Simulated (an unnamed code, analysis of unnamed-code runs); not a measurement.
# Charge state 0 of V_O (F centre) in SiO2 (P3_121), part 2 of 2

Wanted: the geometry of V_O (F centre) at charge 0 in SiO2 (P3_121), and the states that it brings. We take a cell of 108 host atoms with 1 O taken out.

unnamed code; plane-wave PAW DFT, PBE; relaxation and single points of a defect supercell.

So far. Step 2 (Geometry, PBE): Among the atoms that came to bonding distance: Si29–Si73 2.48 Å (from 3.12).

## (3) Single point

Level of this step: plane-wave PAW DFT, PBE; single point of a neutral defect supercell on the structure relaxed with PBE (unnamed code).

This run also reports how far each state near the gap is spread.

File q0.point/input.yaml:

```yaml
crystal:
  checkpoint: "../q0.relax_smeared.run"
  host: checkpoint
basis:
  ecutwfc: 420
  xc_grid: 2
hamiltonian:
  xc: pbe
kpoints:
  mp_grid: { grid: [1, 1, 1] }
scf:
  occupations: { method: fermi_dirac, width: 0.01 }
  max_iter: 100
output:
  forces: true
  eigenvalues: true
  charged_corrections:
    epsilon: [2.43, 2.43, 2.45]
    static_epsilon: [4.56, 4.56, 4.79]
    defect_position: [0.420569, 0.528501, 0.435991]
  eigenstates: { localisation: true }
  populations: true
  band_densities: [{ bands: [v1, v1] }, { bands: [c1, c1] }]
  write_density: true
  write_potential: true
  volumetric_format: npy
checkpoint:
  read: "../q0.relax_smeared.run"
  write: "../q0.point.run"
  compress: false
  write_wavefunctions: false
  write_every: 100000
```

Started as:

```sh
$ dft run input.yaml --threads 8 --pin off --max-ram 14131MiB --backend cpu --events-out ev --progress --plain --runs-dir out
```

Numbers of over 12 decimals in the logs are rounded to 6 here.

Output:

```text
[...]
crystal.checkpoint: the structure is that of <dir>, a `relax` run, at its step 8: its result, under pbe at a charge of 0 e; 107 atoms read, 0 with a starting moment; crystal.structure_sha256 for this input is
[...]
Crystal: 107 atoms, lattice volume = 1443.469 Å³
Basis set: ecut = 420 eV, 28209 PW (Γ), exchange–correlation on 144×216×150 points (8 copies of the dense FFT grid, shifted against one another)
Bands: 392, of which v1, the nominal top of the filled ones, is band 285 counted from 1 (284 counted from 0)
Symmetry: 1 space group operations
[...]
k-points: 1
[...]
SCF iter   1: F=—  HF=-63296.476949 eV  |F-HF|=—  |Δ(HF+E_count)|=         —  Δρ=2.61e-6  dr2=7.90e-8  ethr=4.39e-11  ⟨swp⟩=4.0  Hψ=929  notcnv=0
[...]
SCF iter   2: F=-63296.476949 eV  HF=-63296.476949 eV  |F-HF|=3.59e-8  |Δ(HF+E_count)|=   4.89e-8  Δρ=1.45e-6  dr2=2.96e-8  ethr=1.39e-11  ⟨swp⟩=8.0  Hψ=2114  notcnv=0
SCF 1 converged in 2 iterations: F = -63296.476949 eV  dr2 = 2.96e-8
[...]
SCF converged after 2 iterations
Free energy (F): -63296.476949 eV
[...]
Internal energy: -63296.476949 eV  (E = F + TS)
E sigma→0 (E₀):  -63296.476949 eV
Fermi energy:    4.998194 eV
[...]
--- Forces (eV/Å), atoms counted from 1 ---
  atom   1  Si     0.00030705     0.00067594     0.00003889
  atom   2  Si     0.00006253     0.00071572     0.00020309
  [... 20 atoms left out ...]
  atom  23  O      0.00031876     0.00251246     0.00362758
  atom  24  O      0.00374335     0.00105349     0.00062038
  [... 4 atoms left out ...]
  atom  29  Si    -0.00507861    -0.00014472     0.00327501
  atom  30  O      0.00021180     0.00267287    -0.00386810
  [... 4 atoms left out ...]
  atom  35  O      0.00303547    -0.00162926    -0.00300338
  [... 37 atoms left out ...]
  atom  73  Si     0.00379568     0.00016715    -0.00333687
  [... 4 atoms left out ...]
  atom  78  O     -0.00588510     0.00050868    -0.00150779
  atom  79  O     -0.00172100    -0.00243648     0.00283228
  [... 3 atoms left out ...]
  atom  83  Si     0.00291192    -0.00018329     0.00120398
  [... 4 atoms left out ...]
  atom  88  O     -0.00037386     0.00027306    -0.00088867
  [... 19 atoms left out ...]
  max |Σ_I F_I| component: 1.81e-5 eV/Å
--- Band table (eV) ---
[...]
--- Löwdin populations: 107 sites ---
  site symbol       q [e]
     0     Si      2.2091
     1     Si      2.2092
  [... 20 atoms left out ...]
    22      O      6.7817
    23      O      6.7823
  [... 4 atoms left out ...]
    28     Si      2.6279
    29      O      6.7806
  [... 4 atoms left out ...]
    34      O      6.7781
  [... 37 atoms left out ...]
    72     Si      2.6176
  [... 4 atoms left out ...]
    77      O      6.7817
    78      O      6.7767
  [... 3 atoms left out ...]
    82     Si      2.2149
  [... 4 atoms left out ...]
    87      O      6.7892
  [... 19 atoms left out ...]
  spilling = 0.013476 (of n_electrons = 570.000000)
--- Band densities, each state counted as filled ---
  window                                       electrons  max residual (eV)  cut levels
  bands: [v1, v1]                               2.000000             1.0e-9           0
  bands: [c1, c1]                               2.000000             5.0e-5           0
```

Wall time 6.4 s (8 threads of Arm Neoverse V2, shared host); peak memory 1.8 GiB; 47 s of CPU time.

States next to the filling edge at the first k-point, on the run's own zero (eigenstates.tsv). The participation number counts the atoms that a state is spread over, of 107; bands count from 0.

```
spin  band  energy (eV)  occupation  participation  largest share on  share
both   279        1.873        2.00           49.9               O15   0.05
both   280        1.898        2.00           24.2               O86   0.09
both   281        1.915        2.00           37.7               O76   0.07
both   282        1.939        2.00           47.7               O67   0.05
both   283        1.974        2.00           43.2               O35   0.07
both   284        2.296        2.00            8.9              Si29   0.19
both   285        7.701        0.00          101.5                O5   0.01
both   286        8.563        0.00           14.1              Si73   0.17
both   287        8.664        0.00            9.5              Si73   0.21
both   288        8.966        0.00           11.8              Si73   0.19
both   289        9.063        0.00           67.4               O86   0.04
```

Under PBE at the zone centre alone, the highest filled state is spread over 9 of 107 atoms, and the lowest empty one, 5.41 eV above it, is spread over 101 of 107 atoms.

Valence electrons by atom (Löwdin), nearest atoms first, with the excess over far atoms of the same element, which can also hold differences between inequivalent host sites (the log counts sites from 0):

```
atom  distance from the centre (Å)  electrons  excess
Si73                          1.23      2.618   0.409
Si29                          1.42      2.628   0.420
 O78                          2.17      6.782  -0.007
 O35                          2.42      6.778  -0.010
 O79                          2.43      6.777  -0.012
 O30                          2.47      6.781  -0.008
 O23                          2.54      6.782  -0.007
 O24                          2.71      6.782  -0.006
```

Smooth density of the highest filled band in the bc plane at fractional x = 0.421, through the centre, with atoms of O and Si within 0.45 Å of it.

Ten steps, logarithmic in the rise over the least value, from '0' (0.00 Å⁻³) to '9' (0.26 Å⁻³), each cell a mean:
```
0000000000000000000000011000000000000000000
0000000000000000000001122000000000000000000
0000000000000000000000000000000000000000000
0000000000000000000000000000000000000000000
0000000000000000110000000000000000000000000
0000000000000001331000000000000000000000000
0000000000000000220000000000000000000000000
0000000000000000000000000000000000000000000
0000000000000000000000000000000000000000000
0000000000000000000000000012100000000000000
0000000000000000000001232012200000000000000
0000000000000000000134665311100000000000000
0000000000000000001357887631000000000000000
0000000011000000002479998642000000000110000
0000000000000000001479998642000000000000000
0000000000000001102236886531000000000000000
0000000000000023544422443210000000000000000
0000000000000125774210110000000000000000000
0000000000000024564100000000000000000000000
0000000000000002332000000000000000000000000
0000000000000000010000000000000000000000000
0000000000001110000000000000000000000000000
0000000000000000000000000000000000000000000
0000000000000000000000000000000000000000000
```
Columns run along b (15.1 Å), rows up along c (11.0 Å). Atoms in or near the plane, at fractional coordinates: O at (0.05, 0.26), O at (0.19, 0.43), O at (0.20, 0.94), O at (0.39, 0.77), O at (0.53, 0.93), O at (0.72, 0.27), O at (0.87, 0.43), O at (0.72, 0.77), O at (0.86, 0.93), Si at (0.50, 0.35).

Smooth density of the lowest empty band in the bc plane at fractional x = 0.421, through the centre, with atoms of O and Si within 0.45 Å of it.

Values in units of 1e-3 Å⁻³, 13 rows by 16 columns, each cell a mean:
```
1.4 1.8 3.8 7.0 0.8 1.2 1.6 0.9 6.8 0.8 1.1 1.7 1.3 8.1 2.4 1.2
1.2 2.1 1.8 2.1 0.9 1.0 1.4 1.6 3.2 0.6 1.1 1.3 2.0 3.0 1.2 1.2
0.6 1.4 2.5 1.9 1.2 0.5 1.7 1.3 2.3 1.2 0.8 2.1 1.7 2.7 1.6 1.2
0.6 1.0 1.4 1.4 1.1 0.5 1.2 0.7 1.4 1.1 0.8 1.7 1.2 1.8 1.5 1.2
1.2 1.6 1.6 1.4 0.8 0.8 1.1 1.0 0.8 0.7 0.6 1.0 1.5 1.6 1.5 1.0
1.1 1.9 1.5 1.4 0.7 0.5 0.9 0.5 0.3 0.4 0.3 1.1 1.7 1.5 1.5 0.7
1.4 1.6 1.3 1.3 0.7 0.6 0.4 0.3 0.8 0.1 0.5 1.3 1.3 1.8 1.0 1.1
1.7 2.1 4.6 5.8 0.6 0.7 0.3 1.5 3.5 0.3 0.6 1.6 2.0 7.7 3.2 1.1
0.8 1.1 1.6 0.9 0.9 0.5 0.2 0.4 0.8 0.2 0.5 0.6 1.4 1.5 0.8 1.2
1.0 3.5 1.8 1.8 1.0 0.3 1.4 0.3 0.5 0.6 0.5 1.8 1.5 2.1 1.6 1.1
0.7 0.7 1.4 1.4 1.0 0.5 0.3 0.7 1.0 0.9 0.9 0.7 0.9 1.5 1.4 1.2
1.1 2.0 1.8 1.8 1.0 0.5 1.2 1.4 1.5 1.3 0.7 1.4 1.9 1.7 1.8 0.8
0.9 1.7 0.9 0.9 1.0 0.7 1.3 1.2 0.8 1.1 0.7 1.3 1.5 0.8 1.3 0.8
```
Columns run along b (15.1 Å), rows up along c (11.0 Å). Atoms in or near the plane, at fractional coordinates: O at (0.05, 0.26), O at (0.19, 0.43), O at (0.20, 0.94), O at (0.39, 0.77), O at (0.53, 0.93), O at (0.72, 0.27), O at (0.87, 0.43), O at (0.72, 0.77), O at (0.86, 0.93), Si at (0.50, 0.35).

Valence density in the bc plane at fractional x = 0.421, through the centre, with atoms of O and Si within 0.45 Å of it. It is the smooth field of the valence electrons, not physical close to the nuclei.

Ten steps, logarithmic in the rise over the least value, from '0' (0.0 e/Å³) to '9' (6.8 e/Å³), each cell a mean:
```
0000125798631000000136887420000001368874210
0000136899631000001247998520000012479985200
0012235677520000112346887410001122467863100
1244443443210001344434443100013444344431000
2467653221000013677543221000136776432210000
2578753211000024787642110000247986421100000
2456532111000013566421110000136765311000000
1122210000000011233210000000123332100000000
1110000000001111111000000011111110000000011
1100000000012221000000000123321000000000112
1100000111112221000000011234331000011111122
1000012444311111000011122222221000124442111
0000125788521000000122332211100001358875210
0000136999631000011234443210000012469996310
0012235787420000122334443100001122457874200
1244434443200001345433332100013454344432000
2577653221000013577643321100136776432210000
3688753210000013677642221000136886421100001
2567532110000002455421111000124654211100000
1233211000000001122110000000012222100000000
1111100000001111100000000000111100000000001
2100000000012222100000000011211000000000112
2100000122112222100000111111211000011111122
1100012455321111000012443211110000134442112
```
Columns run along b (15.1 Å), rows up along c (11.0 Å). Atoms in or near the plane, at fractional coordinates: O at (0.05, 0.26), O at (0.19, 0.43), O at (0.20, 0.94), O at (0.39, 0.77), O at (0.53, 0.93), O at (0.72, 0.27), O at (0.87, 0.43), O at (0.72, 0.77), O at (0.86, 0.93), Si at (0.50, 0.35).

From the caveats of place-levels on the PBE run of this state at the zone centre alone, each cut to its opening words:

- charge 0: its only k-point is the zone centre, where a defect's energies can be off by tenths of an eV or more
- charge 0: its displacements don't fall off away from the defect: farther atoms stand 0.046 Å off the host's places

## (4) Summary of results

```
charge                                                                 : 0
total moment                                                           : none, the run has no spin polarisation
energy gained in the first finished relaxation of this state as set up : 4.98 eV, from the randomly displaced start
largest displacement from the ideal sites                              : 0.57 Å
atoms nearest to the centre                                            : Si 1.23, Si 1.42, O 2.17, O 2.42, O 2.43, O 2.47 Å
highest filled state at the first k-point                              : spread over 9 of 107 atoms
lowest empty state at the first k-point                                : 5.41 eV above it, spread over 101 of 107 atoms
```

What this shows: At charge 0 the cell relaxes by 4.98 eV from its start (a figure that depends in part on that start) in its first finished relaxation; after the last one (PBE) atoms stand up to 0.57 Å from the ideal sites; at the first k-point the highest filled state is spread over 9 of 107 atoms and the lowest empty one lies 5.41 eV above it. place-levels (PBE) holds charge 0 at 0 μB. The energy fell by 4.979 eV from the randomly displaced start; against the sites as typed, O78 ends farthest off, by 0.57 Å, once the mean shift is taken out. Keep in mind: sampling at the zone centre alone can move energies of charged and open-shell states by tenths of an eV or more in cells of this size; PBE makes the gap too small and tends to spread out bound carriers.

[Logs are printed without paths, hosts, clocks, repeated set-up lines and the standing remarks that a program may print on its own settings, such as how far it seeks lower states.]

[Hosts, paths, dates, database ids (printed as entryN), source tags and the programs' standing remarks are cut or masked in the printed files.]

[A defect's name tells the site on which it was built; relaxed atoms can leave that site.]

[For some hosts the program warned that the k-mesh of the response run may be too coarse for force constants and the static dielectric constant; such warnings are not shown here.]
